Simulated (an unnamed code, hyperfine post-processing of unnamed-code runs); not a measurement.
# Reading the 31P spectrum of Li3FePCO7

Calculated values: DFT, PBEsol+U, plane-wave PAW, default files (PAW set soft_2), collinear spin, scalar-relativistic (unnamed code), contact and point-dipole shifts scaled to 320 K with Θ = 0 K (a pure Curie law); spin-only moments, above the ordering temperature.

```xyz
26
Lattice="5.0335 0.0000 0.0000 0.0000 6.4222 0.0000 -0.3709 0.0000 8.9308" Properties=species:S:1:pos:R:3 pbc="T T T"
Fe   -0.1204    0.0000    5.8348
Fe    2.8755    3.2111    3.4651
P     0.4759    3.2111    5.3417
P     2.3287    0.0000    4.0822
O     2.5392    0.0000    8.8657
O    -0.3952    0.0000    8.0105
O     3.2534    3.2111    8.2105
O    -0.1139    1.9711    6.0571
O    -0.1139    4.4512    6.0571
O     2.7009    0.0000    5.6048
O     2.0280    3.2111    5.4716
O     0.7763    0.0000    3.9284
O     0.0909    3.2111    3.8351
O     2.9244    5.1837    3.3826
O     2.9244    1.2385    3.3826
O     4.7807    0.0000    1.2482
O     1.7745    3.2111    0.5428
O     3.7988    3.2111    1.5176
C     3.0761    3.2111    0.4446
C     4.1772    0.0000    0.0937
Li    0.9076    1.3549    8.9921
Li    0.9076    5.0674    8.9921
Li    3.0383    1.9231    6.6652
Li    3.0383    4.4992    6.6652
Li   -0.2619    1.3955    2.7168
Li   -0.2619    5.0267    2.7168
```

31P MAS at 9.4 T (162.2 MHz), 62.5 kHz, 320 K; contact and dipolar shift alone, no orbital or quadrupolar part; lines under 1.5 % of the strongest are left out. NMR lines, with heights relative to the strongest:

```
position (ppm)  intensity
        6349.0        5.7
        6734.4         29
        7119.8         39
        7505.2        100
        7696.9        1.6
        7890.6         87
        8082.3        6.4
        8276.1         13
        8467.7         31
        8661.5        1.9
        8853.1         36
        9238.6         94
        9624.0         91
       10009.4         14
       10394.8        1.8
```

Q: Find the isotropic shifts among the lines and assign them to the P sites.

Sidebands are spaced by 385 ppm (the spinning rate over the resonance of 162.2 MHz). An isotropic line need not be the tallest: it is the area-weighted centre of its own family of sidebands, and the one that stays put when the rate is changed. Isotropic shifts: 7505 ppm for atom 3 (4 Fe through links of 83° (1), 108 to 114° (2) and 138° (2)), reduced anisotropy -1014 ppm; 9239 ppm for atom 4 (4 Fe through links of 110° (2) and 141° (2)), reduced anisotropy -1059 ppm. The families' total areas stand as 1:1; where areas are equal the match rests on the calculation.

The run (unnamed code, SCF and fields at the nuclei, PBEsol+U, spin-polarised, Li3FePCO7, 26 atoms, k-mesh 5×4×3, cutoff 420 eV) took 1.9 min on 4 threads of Arm Neoverse V1, shared host.

[Logs are printed without paths, hosts, clocks, repeated set-up lines and the standing remarks that a program may print on its own settings, such as how far it seeks lower states.]

[Hosts, paths, dates, database ids (printed as entryN), source tags and the programs' standing remarks are cut or masked in the printed files.]
